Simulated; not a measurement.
**WC (Qusongite, P-6m2): cost and accuracy of phonon frequencies**

Wanted: the same phonon run on WC (Qusongite, P-6m2) at several levels of theory.

Calculated with an electronic-structure code; DFT PBEsol, scalar-relativistic, plane waves, PAW; PAW set soft_1, in the first sound run; inputs show where later runs differ.

## Step 1: Set-up

It takes space group P-6m2 (No. 187, hexagonal). Conventional cell: a = 2.907 Å, b = 2.907 Å, c = 2.837 Å, α = 90.00°, β = 90.00°, γ = 120.00°. W has 6 C at 2.20 Å nearest. C has 6 W at 2.20 Å nearest. Farther neighbours are not listed.

## Step 2: Bringing the structure to rest

The cell and atoms are relaxed, since residual forces and stress would shift the frequencies.

Input file input.yaml:

```yaml
crystal:
  lattice:
    - [2.9065, 0.0, 0.0]
    - [-1.45325, 2.5171028361, 0.0]
    - [0.0, 0.0, 2.8366]
  atoms:
    - { symbol: W, position: [0.0, 0.0, 0.0] }
    - { symbol: C, position: [0.6666666667, 0.3333333333, 0.5] }
kpoints:
  mp_grid: { grid: [18, 18, 14] }
hamiltonian:
  xc: pbesol
  pseudopotentials: { kind: paw, paw: { folder: soft_1 }, xc_functional: pbe }
scf:
  occupations: { method: gaussian, width: 0.1 }
output:
  forces: true
  stress: true
  eigenvalues: true
relax:
  adjacent_minimum: "off"
  f_tol: 0.005
  max_steps: 80
  cell: { stress_tol: 0.05 }
```

Launch:

```bash
> dft run input.yaml --threads 4 --pin off --max-ram 16384MiB --backend cpu --events-out ev --progress --plain --runs-dir out
```

Numbers of over 12 decimals in the logs are rounded to 6 here.

Output:

```text
Engine: dft, aarch64-unknown-linux-gnu
Pseudopotentials: kind: paw
Pseudopotential: W, paw, valence charge 14, recommended cutoff 420 eV (normal), soft_1/W.paw
Pseudopotential: C, paw, valence charge 4, recommended cutoff 420 eV (normal), soft_1/C.paw
Functional definition: PBEsol
  exchange = pbesol_x
  correlation = pbesol_c
Crystal: 2 atoms, lattice volume = 20.752 Å³
Basis set: ecut = 420 eV, 405 PW (Γ), exchange–correlation on 40×40×40 points (8 copies of the dense FFT grid, shifted against one another)
Bands: 13, of which v1, the nominal top of the filled ones, is band 9 counted from 1 (8 counted from 0)
Symmetry: 12 space group operations
Space group: P-6m2 (ITA 187), of the structure as read, at distance tolerance 2.7e-5 Å
k-points: 296 of 4536 (time reversal used)
Non-local potential: W, projectors of the file, l = 0: 3, l = 1: 2, l = 2: 2, l = 3: 1
Non-local potential: C, projectors of the file, l = 0: 2, l = 1: 2, l = 2: 1
PAW form: soft (Blöchl's): semilocal exchange-correlation on the pseudo side does not see the compensation charge
PAW frozen core: W, regenerated for the run's functional, and the local potential with it (the file was generated under x = pbe(κ = 0.804, μ = 0.219515), c = pbe(β = 0.066725))
PAW frozen core: C, regenerated for the run's functional, and the local potential with it (the file was generated under x = pbe(κ = 0.804, μ = 0.219515), c = pbe(β = 0.066725))
PAW one-centre angular grid: W, 590 points (default); XC on 64 Gauss nodes
PAW one-centre angular grid: C, 110 points (default); XC on 64 Gauss nodes
Initial density: superposition of atomic densities (chi_scale 0.1, normalization cell, long waves kept (reshape's long-wave potential 0.00 eV rms))
Initial wavefunctions: pseudopotential atomic-orbital guess
Functional: x = pbesol(κ = 0.804, μ = 0.123457), c = pbesol(β = 0.046)
SCF iter   1: F=—  HF=-10505.933423 eV  |F-HF|=—  |Δ(HF+E_count)|=         —  Δρ=1.29e-1  dr2=4.67e0  ethr=3.10e-3  ⟨swp⟩=5.0  Hψ=18446  notcnv=0
preconditioner: auto → none  [metal: Δε(μ)=0.061 eV  Ē_g=10.786 eV  σ=0.100 eV  W_gap=0.33  n_scr=8 (ndim 8)  ℏωp=25.8 eV  f_vac=0.000  D(μ)=0.16/eV (n_scr^D=0)  sad-step TF]
SCF iter   2: F=—  HF=-10505.363212 eV  |F-HF|=—  |Δ(HF+E_count)|=   5.70e-1  Δρ=9.15e-2  dr2=2.42e0  ethr=3.10e-3  ⟨swp⟩=2.0  Hψ=7388  notcnv=0  defer=1
SCF iter   3: F=—  HF=-10504.748382 eV  |F-HF|=—  |Δ(HF+E_count)|=   6.15e-1  Δρ=9.20e-3  dr2=2.04e-2  ethr=3.10e-3  ⟨swp⟩=2.2  Hψ=6599  notcnv=0  defer=1
SCF iter   4: F=—  HF=-10504.745776 eV  |F-HF|=—  |Δ(HF+E_count)|=   2.61e-3  Δρ=9.57e-4  dr2=9.44e-5  ethr=1.13e-4  ⟨swp⟩=1.2  Hψ=6215  notcnv=0  defer=1
SCF iter   5: F=—  HF=-10504.745844 eV  |F-HF|=—  |Δ(HF+E_count)|=   6.72e-5  Δρ=1.63e-4  dr2=2.57e-6  ethr=5.25e-7  ⟨swp⟩=2.1  Hψ=5993  notcnv=0  defer=1
SCF iter   6: F=-10504.745844 eV  HF=-10504.745844 eV  |F-HF|=4.95e-8  |Δ(HF+E_count)|=   2.16e-7  Δρ=2.46e-5  dr2=8.95e-8  ethr=5.56e-10  ⟨swp⟩=7.0  Hψ=19740  notcnv=0
SCF 1 converged in 6 iterations: F = -10504.745844 eV  dr2 = 8.95e-8
  greatest PAW one-centre occupation: 0.999 electrons in one spin orbital (limit 2), on the W atom at site 0 (counted from 0), in its partial waves of l = 0
relax step   1: F+E_penalty+E_count = -10504.74584374 eV  Δ(F+E_penalty+E_count) = +0.000e0 eV  max|allowed force component| = 1.214e-16 eV/Å  Δτ_max = 0.0000 Å  P = -3.434 GPa  Ω = 20.752 Å³  (6 SCF iters, dr2 threshold 1.00e-7 eV, accepted)
Crystal: 2 atoms, lattice volume = 20.479 Å³
Initial density: handed on by an earlier stage of this run
Initial wavefunctions: those handed on with the density
iter 1 solved again at ethr=9.96e-6 eV; its pass at ethr=3.10e-3 eV (dr2=1.79e-3 eV) is discarded
SCF iter   1: F=—  HF=-10504.747898 eV  |F-HF|=—  |Δ(HF+E_count)|=         —  Δρ=2.68e-3  dr2=1.75e-3  ethr=9.96e-6  ⟨swp⟩=1.0  Hψ=20829  notcnv=0
preconditioner: auto → none  [metal: Δε(μ)=0.071 eV  Ē_g=10.238 eV  σ=0.100 eV  W_gap=0.38  n_scr=8 (ndim 8)  ℏωp=25.9 eV  f_vac=0.000  D(μ)=0.24/eV (n_scr^D=0)]
SCF iter   2: F=—  HF=-10504.747527 eV  |F-HF|=—  |Δ(HF+E_count)|=   3.71e-4  Δρ=1.04e-3  dr2=2.77e-4  ethr=9.70e-6  ⟨swp⟩=1.5  Hψ=4470  notcnv=0
SCF iter   3: F=—  HF=-10504.747462 eV  |F-HF|=—  |Δ(HF+E_count)|=   6.50e-5  Δρ=1.19e-4  dr2=2.02e-6  ethr=1.54e-6  ⟨swp⟩=2.0  Hψ=4710  notcnv=0
SCF iter   4: F=—  HF=-10504.747466 eV  |F-HF|=—  |Δ(HF+E_count)|=   3.32e-6  Δρ=1.91e-5  dr2=3.03e-8  ethr=1.12e-8  ⟨swp⟩=2.4  Hψ=5192  notcnv=0
iter 5 did not close the SCF: its close was put off for the readings that it lacked (scf_convergence_deferred on its scf_iter line)
SCF iter   5: F=-10504.747466 eV  HF=-10504.747466 eV  |F-HF|=9.82e-11  |Δ(HF+E_count)|=   6.31e-9  Δρ=2.10e-6  dr2=3.47e-10  ethr=1.68e-10  ⟨swp⟩=2.6  Hψ=6206  notcnv=0
SCF iter   6: F=-10504.747466 eV  HF=-10504.747466 eV  |F-HF|=5.46e-12  |Δ(HF+E_count)|=  2.00e-11  Δρ=4.57e-7  dr2=9.09e-12  ethr=1.93e-12  ⟨swp⟩=1.0  Hψ=10492  notcnv=0
SCF 2 converged in 6 iterations: F = -10504.747466 eV  dr2 = 9.09e-12
relax step   2: F+E_penalty+E_count = -10504.74746580 eV  Δ(F+E_penalty+E_count) = -1.622e-3 eV  max|allowed force component| = 8.327e-17 eV/Å  Δτ_max = 0.0000 Å  P = +1.921 GPa  Ω = 20.479 Å³  energy of the carried Pulay correction = +3.798e-4 eV  (6 SCF iters, dr2 threshold 2.00e-7 eV, accepted)
Crystal: 2 atoms, lattice volume = 20.578 Å³
iter 1 solved again at ethr=8.81e-7 eV; its pass at ethr=3.10e-3 eV (dr2=1.59e-4 eV) is discarded
SCF iter   1: F=—  HF=-10504.747945 eV  |F-HF|=—  |Δ(HF+E_count)|=         —  Δρ=8.70e-4  dr2=1.67e-4  ethr=8.81e-7  ⟨swp⟩=2.0  Hψ=23219  notcnv=0
preconditioner: auto → none  [metal: Δε(μ)=0.068 eV  Ē_g=10.187 eV  σ=0.100 eV  W_gap=0.37  n_scr=8 (ndim 8)  ℏωp=25.9 eV  f_vac=0.000  D(μ)=0.25/eV (n_scr^D=0)]
SCF iter   2: F=—  HF=-10504.747911 eV  |F-HF|=—  |Δ(HF+E_count)|=   3.42e-5  Δρ=3.29e-4  dr2=2.45e-5  ethr=8.81e-7  ⟨swp⟩=2.1  Hψ=4800  notcnv=0
SCF iter   3: F=—  HF=-10504.747905 eV  |F-HF|=—  |Δ(HF+E_count)|=   5.48e-6  Δρ=4.84e-5  dr2=3.78e-7  ethr=1.36e-7  ⟨swp⟩=2.1  Hψ=4723  notcnv=0
iter 4 did not close the SCF: its close was put off for the readings that it lacked (scf_convergence_deferred on its scf_iter line)
SCF iter   4: F=-10504.747905 eV  HF=-10504.747905 eV  |F-HF|=1.22e-9  |Δ(HF+E_count)|=   6.60e-8  Δρ=7.17e-6  dr2=5.14e-9  ethr=2.10e-9  ⟨swp⟩=2.2  Hψ=5080  notcnv=0
iter 5 did not close the SCF: its close was put off for the readings that it lacked (scf_convergence_deferred on its scf_iter line)
SCF iter   5: F=-10504.747905 eV  HF=-10504.747905 eV  |F-HF|=5.64e-11  |Δ(HF+E_count)|=  8.37e-11  Δρ=9.37e-7  dr2=1.04e-10  ethr=2.86e-11  ⟨swp⟩=2.5  Hψ=6022  notcnv=0
SCF iter   6: F=-10504.747905 eV  HF=-10504.747905 eV  |F-HF|=3.64e-12  |Δ(HF+E_count)|=  9.09e-12  Δρ=1.76e-7  dr2=1.95e-12  ethr=1.00e-12  ⟨swp⟩=1.0  Hψ=10100  notcnv=0
SCF 3 converged in 6 iterations: F = -10504.747905 eV  dr2 = 1.95e-12
relax step   3: F+E_penalty+E_count = -10504.74790534 eV  Δ(F+E_penalty+E_count) = -4.395e-4 eV  max|allowed force component| = 1.573e-16 eV/Å  Δτ_max = 0.0000 Å  P = +0.054 GPa  Ω = 20.578 Å³  energy of the carried Pulay correction = +2.435e-4 eV  (6 SCF iters, dr2 threshold 2.00e-7 eV, accepted)
[...]
relax step   4: F+E_penalty+E_count = -10504.74797593 eV  Δ(F+E_penalty+E_count) = -7.058e-5 eV  max|allowed force component| = 1.943e-16 eV/Å  Δτ_max = 0.0000 Å  P = -0.064 GPa  Ω = 20.581 Å³  energy of the carried Pulay correction = +2.392e-4 eV  (6 SCF iters, dr2 threshold 2.00e-7 eV, accepted)
[...]
relax step   5: F+E_penalty+E_count = -10504.74798157 eV  Δ(F+E_penalty+E_count) = -5.642e-6 eV  max|allowed force component| = 1.665e-16 eV/Å  Δτ_max = 0.0000 Å  P = -0.000 GPa  Ω = 20.578 Å³  energy of the carried Pulay correction = +2.433e-4 eV  (7 SCF iters, dr2 threshold 6.02e-8 eV, accepted)
Initial wavefunctions: pseudopotential atomic-orbital guess (no wavefunctions were taken with the density)
iter 1 solved again at ethr=2.99e-8 eV; its pass at ethr=3.10e-3 eV (dr2=5.37e-6 eV) is discarded
SCF iter   1: F=—  HF=-10504.747744 eV  |F-HF|=—  |Δ(HF+E_count)|=         —  Δρ=2.85e-5  dr2=2.44e-8  ethr=2.99e-8  ⟨swp⟩=3.1  Hψ=29570  notcnv=0
preconditioner: auto → none  [metal: Δε(μ)=0.071 eV  Ē_g=10.187 eV  σ=0.100 eV  W_gap=0.38  n_scr=8 (ndim 8)  ℏωp=25.9 eV  f_vac=0.000  D(μ)=0.25/eV (n_scr^D=0)]
SCF iter   2: F=—  HF=-10504.747748 eV  |F-HF|=—  |Δ(HF+E_count)|=   3.38e-6  Δρ=1.38e-5  dr2=4.69e-9  ethr=1.36e-10  ⟨swp⟩=2.1  Hψ=6157  notcnv=0
SCF iter   3: F=—  HF=-10504.747748 eV  |F-HF|=—  |Δ(HF+E_count)|=   5.35e-9  Δρ=1.20e-6  dr2=3.95e-11  ethr=2.61e-11  ⟨swp⟩=2.0  Hψ=6512  notcnv=0
iter 4 did not close the SCF: its close was put off for the readings that it lacked (scf_convergence_deferred on its scf_iter line)
SCF iter   4: F=-10504.747748 eV  HF=-10504.747748 eV  |F-HF|=3.64e-12  |Δ(HF+E_count)|=  6.18e-11  Δρ=8.78e-8  dr2=6.05e-13  ethr=1.00e-12  ⟨swp⟩=1.0  Hψ=3848  notcnv=0
iter 5 did not close the SCF: its close was put off for the readings that it lacked (scf_convergence_deferred on its scf_iter line)
SCF iter   5: F=-10504.747748 eV  HF=-10504.747748 eV  |F-HF|=1.82e-12  |Δ(HF+E_count)|=  1.82e-12  Δρ=1.14e-8  dr2=3.57e-14  ethr=1.00e-12  ⟨swp⟩=1.0  Hψ=3848  notcnv=0
iter 6 did not close the SCF: its close was put off for the readings that it lacked (scf_convergence_deferred on its scf_iter line)
SCF iter   6: F=-10504.747748 eV  HF=-10504.747748 eV  |F-HF|=1.82e-12  |Δ(HF+E_count)|=    0.00e0  Δρ=1.87e-9  dr2=6.14e-16  ethr=1.00e-12  ⟨swp⟩=1.0  Hψ=3848  notcnv=0
iter 7 did not close the SCF: its close was put off for the readings that it lacked (scf_convergence_deferred on its scf_iter line)
SCF iter   7: F=-10504.747748 eV  HF=-10504.747748 eV  |F-HF|=5.46e-12  |Δ(HF+E_count)|=  1.82e-12  Δρ=8.81e-10  dr2=1.95e-16  ethr=1.00e-12  ⟨swp⟩=1.0  Hψ=3848  notcnv=0
SCF iter   8: F=-10504.747748 eV  HF=-10504.747748 eV  |F-HF|=0.00e0  |Δ(HF+E_count)|=  3.64e-12  Δρ=1.90e-10  dr2=6.16e-18  ethr=1.00e-12  ⟨swp⟩=2.0  Hψ=9953  notcnv=0
SCF 6 converged in 8 iterations: F = -10504.747748 eV  dr2 = 6.16e-18
relax step   6: F+E_penalty+E_count = -10504.74774760 eV  Δ(F+E_penalty+E_count) = +2.340e-4 eV  max|allowed force component| = 1.110e-16 eV/Å  Δτ_max = 0.0000 Å  P = -0.012 GPa  Ω = 20.578 Å³  stress off target by 1.20e-2 GPa  SCF on the basis re-selected at this cell (its energy is not comparable with the rows above)  (8 SCF iters)
basis re-selected at this cell: Δ(F+E_penalty+E_count) = +2.340e-4 eV, ΔP = -0.012 GPa vs the last step (what re-selecting the basis moved, of the pressure what is left beyond the Pulay correction that the steps carried, after the strain that the cell walked since its last selection, with what the two solves' SCF thresholds leave and, on support functions, any second-order correction that the steps lacked; it is no m [...]
SCF converged after 8 iterations
Free energy (F): -10504.747748 eV
Harris-Foulkes:  -10504.747748 eV  (|F-HF|=0.00e0)
Internal energy: -10504.746494 eV  (E = F + TS)
E sigma→0 (E₀):  -10504.747121 eV
Entropy (-TS):   -0.001253 eV (-0.627 meV/atom)
Fermi energy:    20.494002 eV
--- Per-component energies (eV) ---
  E_band       = -59.817114
  E_kinetic    = 509.816356
  E_local      = -597.766729  (includes V_loc(G=0)·N_el)
  E_nonlocal   = -0.107998
  E_hartree    = 245.358107
  E_xc         = -314.014945
  E_vxc        = -290.762624  (∫ρ·V_xc dr)
  E_paw        = -8546.956228  (= ΣΔE_a)
  E_vpaw       = -171.712499  (= ΣTr[D̂ρ^β])
  E_aug_tail   = 0.000165  (compensation charges beyond the density's cutoff)
  E_ewald      = -1801.318181
  E_core_change = 0.242958  (= ΣΔE_core)
  E_smearing   = -0.001253  (= −TS)
  E_closure    = -0.000000  (closes the sum)
  Σ components = -10504.747748   (vs F -10504.747748, Δ=0.00e0)
--- Forces (eV/Å), atoms counted from 1 ---
  atom   1  W     -0.00000000     0.00000000     0.00000000
  atom   2  C     -0.00000000     0.00000000     0.00000000
  max |Σ_I F_I| component: 2.22e-16 eV/Å
--- Stress (GPa, compression-positive) ---
       -0.011979      -0.000000       0.000000
       -0.000000      -0.011979      -0.000000
        0.000000      -0.000000      -0.011391
  P = ⅓ Tr σ = -0.0118 GPa (-0.118 kbar)
--- Band table (eV; the first three rows and the last of 296) ---
  k-point 0: bands = [... 5 lower, 16.1153, 17.1184, 17.1184, 20.6105, 23.7602, 23.7602, 26.1833, 26.1833]
  k-point 1: bands = [... 5 lower, 16.0590, 17.1760, 17.1760, 20.5876, 23.3108, 23.3108, 26.4550, 26.4550]
  k-point 2: bands = [... 5 lower, 15.8093, 17.3432, 17.3432, 20.6648, 22.4241, 22.4241, 26.7673, 26.7673]
  k-point 295: bands = [... 5 lower, 13.1814, 15.0620, 18.9125, 19.8371, 24.9562, 27.0020, 28.2032, 29.6785]
--- Relaxed structure (5 steps of the walk, 5 accepted, 1 SCFs on fresh bases) ---
  F+E_penalty+E_count = -10504.74774760 eV   max|allowed force component| = 1.110e-16 eV/Å   (the final SCF, on the basis selected at the relaxed cell)
  cell:  # Å, volume = 20.5778 Å³
    - [2.898613, -8.756630895331636e-19, 0]
    - [-1.449306, 2.510272, 0]
    - [0, 0, 2.828056]
  atoms:
    - { symbol: W, position: [-3.700743415524894e-17, 0, 0] }
    - { symbol: C, position: [0.666667, 0.333333, 0.5] }
```

It took 12 s on 4 threads of Arm Neoverse V2, shared host; peak memory 0.42 GiB; 44 s of CPU time.

Step by step:

| step | energy less that of the first step (eV) | largest force component (eV/Å) | pressure (GPa) | volume (Å³) |
| --- | --- | --- | --- | --- |
| 1 | 0.0000 | 0.0000 | -3.43 | 20.75 |
| 2 | -0.0016 | 0.0000 | 1.92 | 20.48 |
| 3 | -0.0021 | 0.0000 | 0.05 | 20.58 |
| 4 | -0.0021 | 0.0000 | -0.06 | 20.58 |
| 5 | -0.0021 | 0.0000 | 0.00 | 20.58 |
| 6* | -0.0019 | 0.0000 | -0.01 | 20.58 |

Relaxation steps marked * repeat the geometry before them on a plane-wave basis chosen anew for their cell, so energy and pressure can jump there.

Forces are held to the 12 operations that the run works with; a distortion that breaks them can't arise in this run.

| conventional cell, symmetrised | before | after | change |
| --- | --- | --- | --- |
| a (Å) | 2.907 | 2.899 | -0.3 % |
| b (Å) | 2.907 | 2.899 | -0.3 % |
| c (Å) | 2.837 | 2.828 | -0.3 % |
| volume (Å³/atom) | 10.38 | 10.29 | -0.8 % |

Final coordinates:

```xyz
2
Lattice="2.8986 0.0000 0.0000 -1.4493 2.5103 0.0000 0.0000 0.0000 2.8281" Properties=species:S:1:pos:R:3 pbc="T T T"
W     0.0000    0.0000    0.0000
C     1.4493    0.8368    1.4140
```

Numbers from this step:

```
pressure          : -0.01178 GPa
volume per atom   : 10.29 Å³
gap on the k-mesh : 0 eV
```

In this step the volume went from 10.38 to 10.29 Å³/atom.

## Step 3: Relaxing to small forces for the phonons

Phonons need a cell at rest on their own settings, so the relaxation is repeated with tight tolerances on forces and stress, using the mesh and the filling of the phonon run that follows.

input.yaml, the sections that differ from step 2:

```yaml
crystal:
  lattice:
    - [2.8986127281, 0.0, 0.0]
    - [-1.449306364, 2.5102722582, 0.0]
    - [0.0, 0.0, 2.8280563943]
  atoms:
    - { symbol: W, position: [0.0, 0.0, 0.0] }
    - { symbol: C, position: [0.6666666667, 0.3333333333, 0.5] }
kpoints:
  mp_grid: { grid: [18, 18, 16] }
scf:
  occupations: { method: methfessel_paxton, width: 0.2 }
relax:
  adjacent_minimum: "off"
  f_tol: 0.001
  max_steps: 60
  cell: { stress_tol: 0.01 }
# hamiltonian, output: as in step 2
```

Output:

```text
[...]
Crystal: 2 atoms, lattice volume = 20.578 Å³
Basis set: ecut = 420 eV, 405 PW (Γ), exchange–correlation on 40×40×40 points (8 copies of the dense FFT grid, shifted against one another)
Bands: 13, of which v1, the nominal top of the filled ones, is band 9 counted from 1 (8 counted from 0)
Symmetry: 12 space group operations
[...]
k-points: 333 of 5184 (time reversal used)
[...]
k-point 332: bands = [... 5 lower, 13.1814, 15.0623, 18.9128, 19.8366, 24.9554, 27.0016, 28.2028, 29.6778]
--- Relaxed structure (3 steps of the walk, 2 accepted, 1 SCFs on fresh bases) ---
[...]
cell:  # Å, volume = 20.5779 Å³
    - [2.898596, -2.8867451465748727e-11, 0]
    - [-1.449298, 2.510257, 0]
    - [0, 0, 2.828097]
  atoms:
    - { symbol: W, position: [-3.700743415524894e-17, 0, 0] }
    - { symbol: C, position: [0.666667, 0.333333, 0.500000] }
[key lines of the parts left out:]
SCF converged after 4 iterations
Free energy (F): -10504.746435 eV
Fermi energy:    20.493507 eV
P = ⅓ Tr σ = -0.0001 GPa (-0.001 kbar)
```

Run time: 9.2 s. Hardware: 4 threads; peak memory 0.43 GiB.

Little changed from the start: no atom moved by 0.005 Å and no cell edge by 0.1 %.

Numbers from this step:

* pressure: -1.40e-4 GPa

The forces vanish by symmetry and the pressure is 0.000 GPa, within the tolerances set. The cell now holds 10.29 Å³/atom.

(Continued in part 2 of 3.)

[Logs are printed without paths, hosts, clocks, repeated set-up lines and the standing remarks that a program may print on its own settings, such as how far it seeks lower states.]

[Hosts, paths, dates, database ids (printed as entryN), source tags and the programs' standing remarks are cut or masked in the printed files.]
